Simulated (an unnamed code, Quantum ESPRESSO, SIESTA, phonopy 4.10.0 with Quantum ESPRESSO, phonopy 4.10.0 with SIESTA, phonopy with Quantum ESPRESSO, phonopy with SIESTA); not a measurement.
**Hf (Hafnium): what a setting does to phonons from forces**

Which setting is enough for the force constants of Hf (Hafnium)?

Method: DFT LDA, scalar-relativistic, plane waves, JTH PAW pseudopotentials (first level), in Quantum ESPRESSO 7.5.

### Step 1. The structure

The structure is hexagonal, space group P6_3/mmc (No. 194). The conventional cell has a = 3.197 Å, b = 3.197 Å, c = 5.058 Å, α = 90.00°, β = 90.00°, γ = 120.00°. Nearest to Hf lie 12 Hf at 3.13 to 3.20 Å.

### Step 2. A first look

A cheap run with smearing and empty bands tells whether the crystal has a gap, which sets the smearing width and the k meshes later on.

This step: DFT LDA, scalar-relativistic, plane waves, PAW; PAW set soft_1 (unnamed code).

The input, input.yaml:

```yaml
crystal:
  lattice:
    - [3.1967, 0.0, 0.0]
    - [-1.59835, 2.76842341, 0.0]
    - [0.0, 0.0, 5.0578]
  atoms:
    - { symbol: Hf, position: [0.33333333, 0.66666667, 0.25] }
    - { symbol: Hf, position: [0.66666667, 0.33333333, 0.75] }
kpoints:
  mp_grid: { grid: [6, 6, 4] }
hamiltonian:
  xc: lda
  pseudopotentials: { kind: paw, paw: { folder: soft_1 }, xc_functional: pbe }
scf:
  occupations: { method: gaussian, width: 0.1 }
output:
  forces: true
  stress: true
  eigenvalues: true
```

Command:

```console
$ dft run input.yaml --threads 4 --pin off --max-ram 9216MiB --backend cpu --events-out ev --progress --plain --runs-dir out
```

Numbers of over 12 decimals in the logs are rounded to 6 here.

What it wrote:

```text
Engine: dft, aarch64-unknown-linux-gnu
Pseudopotentials: kind: paw
Pseudopotential: Hf, paw, valence charge 26, recommended cutoff 420 eV (normal), soft_1/Hf.paw
Functional definition: SPW92
  exchange = slater_x
  correlation = pw_c
Crystal: 2 atoms, lattice volume = 44.761 Å³
Basis set: ecut = 420 eV, 881 PW (Γ)
Bands: 32, of which v1, the nominal top of the filled ones, is band 26 counted from 1 (25 counted from 0)
Symmetry: 24 space group operations
Space group: P63/mmc (ITA 194), of the structure as read, at distance tolerance 3.6e-5 Å
k-points: 21 of 144
Non-local potential: Hf, projectors of the file, l = 0: 3, l = 1: 2, l = 2: 2, l = 3: 3
PAW form: soft (Blöchl's): semilocal exchange-correlation on the pseudo side does not see the compensation charge
PAW frozen core: Hf, regenerated for the run's functional, and the local potential with it (the file was generated under x = pbe(κ = 0.804, μ = 0.219515), c = pbe(β = 0.066725))
[...]
E_core_change = 4.914176  (= ΣΔE_core)
  E_smearing   = -0.017433  (= −TS)
  E_closure    = -0.000000  (closes the sum)
  Σ components = -30954.885466   (vs F -30954.885466, Δ=0.00e0)
--- Forces (eV/Å), atoms counted from 1 ---
  atom   1  Hf    -0.00000000    -0.00000000     0.00000000
  atom   2  Hf    -0.00000000     0.00000000     0.00000000
  max |Σ_I F_I| component: 7.40e-17 eV/Å
--- Stress (GPa, compression-positive) ---
       -7.783665      -0.000000       0.000000
        0.000000      -7.783665       0.000000
        0.000000       0.000000      -7.289229
  P = ⅓ Tr σ = -7.6189 GPa (-76.189 kbar)
--- Band table (eV; the first three rows and the last of 21) ---
  k-point 0: bands = [... 22 lower, 10.4604, 14.0921, 18.5756, 18.9186, 18.9186, 19.1983, 19.7286, 19.7286, ... 2 higher]
  k-point 1: bands = [... 22 lower, 11.0229, 13.7481, 17.9587, 18.7151, 18.7151, 18.7491, 19.3333, 19.3333, ... 2 higher]
  k-point 2: bands = [... 22 lower, 12.4394, 12.4394, 17.9502, 17.9502, 18.8023, 18.8023, 18.8023, 18.8023, ... 2 higher]
  k-point 20: bands = [... 22 lower, 16.0220, 16.0220, 16.3813, 16.3813, 17.6544, 17.6544, 20.2606, 20.2606, ... 2 higher]
[key lines of the parts left out:]
SCF converged after 8 iterations
Free energy (F): -30954.885466 eV
Fermi energy:    17.870130 eV
```

Run time: 1.1 s. Hardware: 4 threads of Arm Neoverse V2, shared host; peak memory 0.31 GiB.

Numbers from this step:

```
pressure          : -7.619 GPa
volume per atom   : 22.38 Å³
gap on the k-mesh : 0 eV
```

No gap opens on this mesh, so smearing is kept; the start stands at -7.6 GPa.

### Step 3. Relaxing the cell, Quantum ESPRESSO LDA

A level has its own equilibrium cell, which is sought here; levels that aren't relaxed below take the first one's cell. Plane waves with JTH PAW potentials: the basis doesn't move with the atoms and converges with the cutoff.

This step: DFT LDA, scalar-relativistic, plane waves, JTH PAW pseudopotentials (Quantum ESPRESSO 7.5).

The input, relax.py:

```python
import os
import numpy as np
from ase.io import read, write
from ase.calculators.espresso import Espresso, EspressoProfile
from ase.constraints import FixSymmetry
from ase.optimize import BFGS
from ase.filters import FrechetCellFilter

def calculator(label):
    return Espresso(profile=EspressoProfile(command='mpirun -n 4 pw.x -nk 4', pseudo_dir=os.path.abspath('pseudo')), directory=label,
                    pseudopotentials={'Hf': 'Hf.upf'}, kpts=(15, 15, 8),
                    input_data=dict(ecutwfc=54.0, ecutrho=270.0, occupations='smearing', smearing='fd', degauss=0.00735, conv_thr=1e-10,
                                    mixing_beta=0.7, electron_maxstep=200, tprnfor=True, tstress=True))

atoms = read('POSCAR')
atoms.set_constraint(FixSymmetry(atoms, symprec=1e-3))
atoms.calc = calculator('relax')
opt = BFGS(FrechetCellFilter(atoms), trajectory='relax.traj')
if not opt.run(fmax=0.002, steps=80):
    raise RuntimeError('relaxation not converged')
print('cell', atoms.cell.cellpar().round(4), 'volume per atom', round(atoms.get_volume() / len(atoms), 4))
```

The input, POSCAR:

```
Hf
 1.0000000000000000
     3.1966999999999999    0.0000000000000000    0.0000000000000000
    -1.5983499999999999    2.7684234100000000    0.0000000000000000
     0.0000000000000000    0.0000000000000000    5.0578000000000003
 Hf 
   2
Direct
  0.3333333300000000  0.6666666700000000  0.2500000000000000
  0.6666666700000001  0.3333333300000000  0.7500000000000000
```

Command:

```console
$ python relax.py
```

What it wrote:

```text
[clock times left out]
Step          Energy          fmax
BFGS:    0   -18455.432070        1.079236
BFGS:    1   -18455.473213        0.737233
BFGS:    2   -18455.508977        0.070558
BFGS:    3   -18455.509103        0.023250
BFGS:    4   -18455.509117        0.018237
BFGS:    5   -18455.509157        0.003596
BFGS:    6   -18455.509158        0.001530
cell [  3.1189   3.1189   4.9466  90.      90.     120.    ] volume per atom 20.8358
```

The steps of the relaxation:

```
step  energy less that of the first step (eV)  volume (Å³)
   1                                   0.0000        44.76
   2                                  -0.0411        43.75
   3                                  -0.0769        41.57
   4                                  -0.0770        41.68
   5                                  -0.0770        41.69
   6                                  -0.0771        41.67
   7                                  -0.0771        41.67
```

```csv
"conventional cell, symmetrised",before,after,change
a (Å),3.197,3.119,-2.4 %
b (Å),3.197,3.119,-2.4 %
c (Å),5.058,4.947,-2.2 %
volume (Å³/atom),22.38,20.84,-6.9 %
```

Final coordinates:

```xyz
2
Lattice="3.1189 0.0000 0.0000 -1.5595 2.7010 0.0000 0.0000 0.0000 4.9466" Properties=species:S:1:pos:R:3 pbc="T T T"
Hf    0.0000    1.8007    1.2366
Hf    1.5595    0.9003    3.7099
```

Numbers from this step:

| Property | Result |
| --- | --- |
| volume per atom | 20.84 Å³ |

The cutoff is raised for this step, since the stress converges more slowly than the forces and a low one would shrink the cell.

### Step 4. Forces on displaced atoms, Quantum ESPRESSO LDA (own cell)

At the zone centre all cells move alike, so single atoms of the unit cell are moved, by 0.02 Å along the few directions that symmetry leaves unlike. A plane-wave run of another program serves as the yardstick of the series.

The input, forces.py:

```python
import os
import numpy as np
from ase.io import read, write
from ase.calculators.espresso import Espresso, EspressoProfile
from glob import glob

def calculator(label):
    return Espresso(profile=EspressoProfile(command='mpirun -n 4 pw.x -nk 4', pseudo_dir=os.path.abspath('pseudo')), directory=label,
                    pseudopotentials={'Hf': 'Hf.upf'}, kpts=(15, 15, 8),
                    input_data=dict(ecutwfc=40.0, ecutrho=200.0, occupations='smearing', smearing='fd', degauss=0.00735, conv_thr=1e-10,
                                    mixing_beta=0.7, electron_maxstep=200, tprnfor=True, tstress=False))

forces = []
for name in sorted(glob('POSCAR-*')):
    atoms = read(name, format='vasp')
    atoms.calc = calculator(name.replace('POSCAR', 'disp'))
    forces.append(atoms.get_forces())
    print(name, 'energy', round(atoms.get_potential_energy(), 6), 'eV  largest force', round(float(abs(forces[-1]).max()), 5), 'eV/A', flush=True)
np.save('forces.npy', np.array(forces))
```

The input, POSCAR:

```
Hf
 1.0000000000000000
     3.1189021285692355    0.0000000000000000    0.0000000000000000
    -1.5594510892846176    2.7010484608245608    0.0000000000000000
     0.0000000000000000    0.0000000000000000    4.9465798000000012
 Hf 
   2
Direct
  0.3333333333333334  0.6666666666666667  0.2500000000000000
  0.6666666666666666  0.3333333333333334  0.7500000000000000
```

The input, displace.py:

```python
import phonopy
from phonopy.interface.calculator import read_crystal_structure, write_supercells_with_displacements

cell, info = read_crystal_structure('POSCAR', interface_mode='vasp')
ph = phonopy.Phonopy(cell, supercell_matrix=[1, 1, 1], primitive_matrix='P')
ph.generate_displacements(distance=0.02)
write_supercells_with_displacements('vasp', ph.supercell, ph.supercells_with_displacements)
ph.save('phonopy_disp.yaml')
print(len(ph.supercells_with_displacements), 'displaced supercells of', len(ph.supercell), 'atoms')
```

Command:

```console
$ python displace.py
$ python forces.py
```

What it wrote:

```text
POSCAR-001 energy -18455.477825 eV  largest force 0.07496 eV/A
```

The largest force component is 0.075 eV/Å. The forces are taken at 40 Ry, well under the cutoff of the relaxation, so they carry a larger basis error.

### Step 5. Force constants by phonopy, Quantum ESPRESSO LDA (own cell)

Forces over shifts give the constants, symmetry fills in the rest, and the drift of the forces is removed so that the acoustic modes vanish at Γ.

The input, phonons.py:

```python
import numpy as np
import phonopy

ph = phonopy.load('phonopy_disp.yaml', produce_fc=False, is_nac=False)
f = np.load('forces.npy')
ph.forces = f - f.mean(axis=1, keepdims=True)
ph.produce_force_constants()
ph.symmetrize_force_constants()
ph.run_qpoints([[0, 0, 0]])
print('THz', np.round(ph.qpoints.frequencies[0], 3))
ph.set_irreps([0, 0, 0], degeneracy_tolerance=0.05)
ph.show_irreps()
```

Command:

```console
$ python phonons.py
```

What it wrote:

```text
THz [-0.     0.     0.     2.096  2.096  3.483]

-------------------------------
  Irreducible representations
-------------------------------
q-point: [0. 0. 0.]
Point group: 6/mmm
Point group at q-point: 6/mmm

Original rotation matrices:

     1         2         3         4         5         6
 --------  --------  --------  --------  --------  --------
  1  0  0  -1  0  0   1 -1  0  -1  1  0   0 -1  0   0  1  0
  0  1  0   0 -1  0   1  0  0  -1  0  0   1 -1  0  -1  1  0
  0  0  1   0  0 -1   0  0  1   0  0 -1   0  0  1   0  0 -1

     7         8         9        10        11        12
 --------  --------  --------  --------  --------  --------
 -1  0  0   1  0  0  -1  1  0   1 -1  0   0  1  0   0 -1  0
  0 -1  0   0  1  0  -1  0  0   1  0  0  -1  1  0   1 -1  0
  0  0  1   0  0 -1   0  0  1   0  0 -1   0  0  1   0  0 -1

    13        14        15        16        17        18
 --------  --------  --------  --------  --------  --------
  0 -1  0   0  1  0  -1  0  0   1  0  0  -1  1  0   1 -1  0
 -1  0  0   1  0  0  -1  1  0   1 -1  0   0  1  0   0 -1  0
  0  0 -1   0  0  1   0  0 -1   0  0  1   0  0 -1   0  0  1

    19        20        21        22        23        24
 --------  --------  --------  --------  --------  --------
  0  1  0   0 -1  0   1  0  0  -1  0  0   1 -1  0  -1  1  0
  1  0  0  -1  0  0   1 -1  0  -1  1  0   0 -1  0   0  1  0
  0  0 -1   0  0  1   0  0 -1   0  0  1   0  0 -1   0  0  1

Transformation matrix:

 1.000  0.000  0.000
 0.000  1.000  0.000
 0.000  0.000  1.000

Rotation matrices after transformation matrix:

     E         i        C6        S3        C3        S6
 --------  --------  --------  --------  --------  --------
  1  0  0  -1  0  0   1 -1  0  -1  1  0   0 -1  0   0  1  0
  0  1  0   0 -1  0   1  0  0  -1  0  0   1 -1  0  -1  1  0
  0  0  1   0  0 -1   0  0  1   0  0 -1   0  0  1   0  0 -1

    C2        sgh       C3        S6        C6        S3
 --------  --------  --------  --------  --------  --------
 -1  0  0   1  0  0  -1  1  0   1 -1  0   0  1  0   0 -1  0
  0 -1  0   0  1  0  -1  0  0   1  0  0  -1  1  0   1 -1  0
  0  0  1   0  0 -1   0  0  1   0  0 -1   0  0  1   0  0 -1

   C2''       sgv       C2'       sgd      C2''       sgv
 --------  --------  --------  --------  --------  --------
  0 -1  0   0  1  0  -1  0  0   1  0  0  -1  1  0   1 -1  0
 -1  0  0   1  0  0  -1  1  0   1 -1  0   0  1  0   0 -1  0
  0  0 -1   0  0  1   0  0 -1   0  0  1   0  0 -1   0  0  1

    C2'       sgd      C2''       sgv       C2'       sgd
 --------  --------  --------  --------  --------  --------
  0  1  0   0 -1  0   1  0  0  -1  0  0   1 -1  0  -1  1  0
  1  0  0  -1  0  0   1 -1  0  -1  1  0   0 -1  0   0  1  0
  0  0 -1   0  0  1   0  0 -1   0  0  1   0  0 -1   0  0  1

Character table:

  1 (  -0.000): Not found. Try adjusting tolerance value in IRREPS.
    ( 3,   0.0) ( 3, 180.0) ( 2,   0.0) ( 2, 180.0) ( 0,   0.0) ( 0,   0.0)
    ( 1, 180.0) ( 1,   0.0) ( 0,   0.0) ( 0,   0.0) ( 2,   0.0) ( 2, 180.0)
    ( 1, 180.0) ( 1,   0.0) ( 1, 180.0) ( 1,   0.0) ( 1, 180.0) ( 1,   0.0)
    ( 1, 180.0) ( 1,   0.0) ( 1, 180.0) ( 1,   0.0) ( 1, 180.0) ( 1,   0.0)

  4 (   2.096): E2g
    ( 2,   0.0) ( 2,   0.0) ( 1, 180.0) ( 1, 180.0) ( 1, 180.0) ( 1, 180.0)
    ( 2,   0.0) ( 2,   0.0) ( 1, 180.0) ( 1, 180.0) ( 1, 180.0) ( 1, 180.0)
    ( 0,   0.0) ( 0,   0.0) ( 0,   0.0) ( 0,   0.0) ( 0,   0.0) ( 0,   0.0)
    ( 0,   0.0) ( 0,   0.0) ( 0,   0.0) ( 0,   0.0) ( 0,   0.0) ( 0,   0.0)

  6 (   3.483): B1g
    ( 1,   0.0) ( 1,   0.0) ( 1, 180.0) ( 1, 180.0) ( 1,   0.0) ( 1,   0.0)
    ( 1, 180.0) ( 1, 180.0) ( 1,   0.0) ( 1,   0.0) ( 1, 180.0) ( 1, 180.0)
    ( 1, 180.0) ( 1, 180.0) ( 1,   0.0) ( 1,   0.0) ( 1, 180.0) ( 1, 180.0)
    ( 1,   0.0) ( 1,   0.0) ( 1, 180.0) ( 1, 180.0) ( 1,   0.0) ( 1,   0.0)
```

Worked out from the results:

| Item | Value |
| --- | --- |
| highest optical zone-centre mode (no LO-TO term) | 116.2 cm⁻¹ |
| lowest optical zone-centre mode | 69.93 cm⁻¹ |

No LO-TO term; unit eigenvectors of the mass-weighted matrix. Modes at Γ:

```
mode  frequency (cm⁻¹)
   1               0.0
   2               0.0
   3               0.0
   4              69.9
   5              69.9
   6             116.2
```

Displacements in mode 5 (69.9 cm⁻¹), the largest set to 1:
```
Hf1  0.00  1.00  0.00
Hf2  0.00 -1.00  0.00
```

Displacements in mode 6 (116.2 cm⁻¹), the largest set to 1:
```
Hf1  0.00  0.00  1.00
Hf2  0.00  0.00 -1.00
```

The lowest optical mode at Γ lies at 70 cm⁻¹.

### Step 6. Forces on displaced atoms, energy shift 0.001 Ry

The energy shift sets how far the orbitals reach: a small one means longer, softer and dearer orbitals. Strictly confined atomic orbitals (DZP) keep the basis small; forces then carry an error of the basis and a ripple from the real-space grid.

This step: DFT LDA, numerical atomic orbitals (DZP), PseudoDojo norm-conserving pseudopotentials converted to PSML (SIESTA 5.4.2).

The input, forces.py:

```python
import os
import numpy as np
from ase.io import read, write
from ase.units import Rydberg
from ase.calculators.siesta import Siesta
from ase.calculators.siesta.parameters import Species
from glob import glob

def calculator(label):
    return Siesta(label='siesta', directory=label, command='mpirun -n 4 siesta < PREFIX.fdf > PREFIX.out', xc='PW92', basis_set='DZP',
                  energy_shift=0.001 * Rydberg, mesh_cutoff=800 * Rydberg, spin='non-polarized', pseudo_path=os.path.abspath('pseudo'), symlink_pseudos=True,
                  species=[Species(symbol=e, basis_set='DZP', pseudopotential=e + '.psml') for e in ['Hf']],
                  fdf_arguments={'kgrid.MonkhorstPack': ['15 0 0 0.0', '0 15 0 0.0', '0 0 8 0.0'], 'SCF.DM.Tolerance': 1e-6, 'MaxSCFIterations': 200, 'SCF.MustConverge': True,
                                 'ElectronicTemperature': '0.1 eV', 'SCF.Mixer.Weight': 0.2, 'SCF.Mixer.History': 8, 'Diag.ParallelOverK': True,
                                 'Grid.CellSampling': ['0.5 0.5 0.0', '0.5 0.0 0.5', '0.0 0.5 0.5']})

forces = []
for name in sorted(glob('POSCAR-*')):
    atoms = read(name, format='vasp')
    atoms.calc = calculator(name.replace('POSCAR', 'disp'))
    forces.append(atoms.get_forces())
    print(name, 'energy', round(atoms.get_potential_energy(), 6), 'eV  largest force', round(float(abs(forces[-1]).max()), 5), 'eV/A', flush=True)
np.save('forces.npy', np.array(forces))
```

POSCAR is that of step 4.

displace.py is that of step 4.

Command:

```console
$ python displace.py
$ python forces.py
```

What it wrote:

```text
POSCAR-001 energy -3071.640637 eV  largest force 0.09202 eV/A
```

The largest force component is 0.092 eV/Å.

### Step 7. From forces to phonons, energy shift 0.001 Ry

phonons.py is that of step 5.

Command:

```console
$ python phonons.py
```

What it wrote:

```text
THz [0.    0.    0.    2.109 2.109 3.859]

-------------------------------
  Irreducible representations
-------------------------------
q-point: [0. 0. 0.]
Point group: 6/mmm
Point group at q-point: 6/mmm

Original rotation matrices:

     1         2         3         4         5         6
 --------  --------  --------  --------  --------  --------
  1  0  0  -1  0  0   1 -1  0  -1  1  0   0 -1  0   0  1  0
  0  1  0   0 -1  0   1  0  0  -1  0  0   1 -1  0  -1  1  0
  0  0  1   0  0 -1   0  0  1   0  0 -1   0  0  1   0  0 -1

     7         8         9        10        11        12
 --------  --------  --------  --------  --------  --------
[...]
13        14        15        16        17        18
 --------  --------  --------  --------  --------  --------
[...]
19        20        21        22        23        24
[...]
Transformation matrix:

 1.000  0.000  0.000
 0.000  1.000  0.000
 0.000  0.000  1.000

Rotation matrices after transformation matrix:

     E         i        C6        S3        C3        S6
[...]
C2        sgh       C3        S6        C6        S3
[...]
C2''       sgv       C2'       sgd      C2''       sgv
 --------  --------  --------  --------  --------  --------
[...]
C2'       sgd      C2''       sgv       C2'       sgd
 --------  --------  --------  --------  --------  --------
[...]
1  0  0  -1  0  0   1 -1  0  -1  1  0   0 -1  0   0  1  0
  0  0 -1   0  0  1   0  0 -1   0  0  1   0  0 -1   0  0  1

Character table:

  1 (  -0.000): Not found. Try adjusting tolerance value in IRREPS.
    ( 3,   0.0) ( 3, 180.0) ( 2,   0.0) ( 2, 180.0) ( 0,   0.0) ( 0,   0.0)
    ( 1, 180.0) ( 1,   0.0) ( 0,   0.0) ( 0,   0.0) ( 2,   0.0) ( 2, 180.0)
    ( 1, 180.0) ( 1,   0.0) ( 1, 180.0) ( 1,   0.0) ( 1, 180.0) ( 1,   0.0)
[...]
4 (   2.109): E2g
[...]
6 (   3.859): B1g
[...]
( 1, 180.0) ( 1, 180.0) ( 1,   0.0) ( 1,   0.0) ( 1, 180.0) ( 1, 180.0)
    ( 1,   0.0) ( 1,   0.0) ( 1, 180.0) ( 1, 180.0) ( 1,   0.0) ( 1,   0.0)
```

The highest optical mode goes from 116 cm⁻¹ in the first run to 129 cm⁻¹ in the same cell.

### Step 8. The two compared: Quantum ESPRESSO LDA JTH PAW 40 (own cell) and SIESTA LDA DZP, shift 0.001 Ry

Modes are matched by rank at each shared wavevector, so modes of unlike symmetry can be paired where their order differs.

Worked out from the results:

| Item | Value |
| --- | --- |
| root-mean-square difference | 7.24 cm⁻¹ |
| largest difference | 12.53 cm⁻¹ |

Mode numbers are those of the first run; the acoustic modes at Γ are left out. Frequencies side by side, by row:

```csv
q (reciprocal lattice),mode,Quantum ESPRESSO LDA JTH PAW 40 (own cell) (cm⁻¹),"SIESTA LDA DZP, shift 0.001 Ry (cm⁻¹)"
0 0 0,4,69.93,70.34
0 0 0,5,69.93,70.34
0 0 0,6,116.2,128.7
```

The largest difference on the solved modes is 12.5 cm⁻¹, 11 % of the first level's highest frequency, between 116 and 129 cm⁻¹ as paired by rank.

### Step 9. Displaced cells, energy shift 0.005 Ry

forces.py: that of step 6 with these lines changed.

```diff
@@ -10,3 +10,3 @@
     return Siesta(label='siesta', directory=label, command='mpirun -n 4 siesta < PREFIX.fdf > PREFIX.out', xc='PW92', basis_set='DZP',
-                  energy_shift=0.001 * Rydberg, mesh_cutoff=800 * Rydberg, spin='non-polarized', pseudo_path=os.path.abspath('pseudo'), symlink_pseudos=True,
+                  energy_shift=0.005 * Rydberg, mesh_cutoff=800 * Rydberg, spin='non-polarized', pseudo_path=os.path.abspath('pseudo'), symlink_pseudos=True,
                   species=[Species(symbol=e, basis_set='DZP', pseudopotential=e + '.psml') for e in ['Hf']],
```

POSCAR is that of step 6.

displace.py is that of step 6.

Command:

```console
$ python displace.py
$ python forces.py
```

What it wrote:

```text
POSCAR-001 energy -3071.179033 eV  largest force 0.08263 eV/A
```

The largest force component is 0.083 eV/Å.

[end of part 1 of 2]

[Host names and launcher messages were left out of these logs when they were recorded.]

[Logs are printed without paths, hosts, clocks, repeated set-up lines and the standing remarks that a program may print on its own settings, such as how far it seeks lower states.]

[Hosts, paths, dates, database ids (printed as entryN), source tags and the programs' standing remarks are cut or masked in the printed files.]
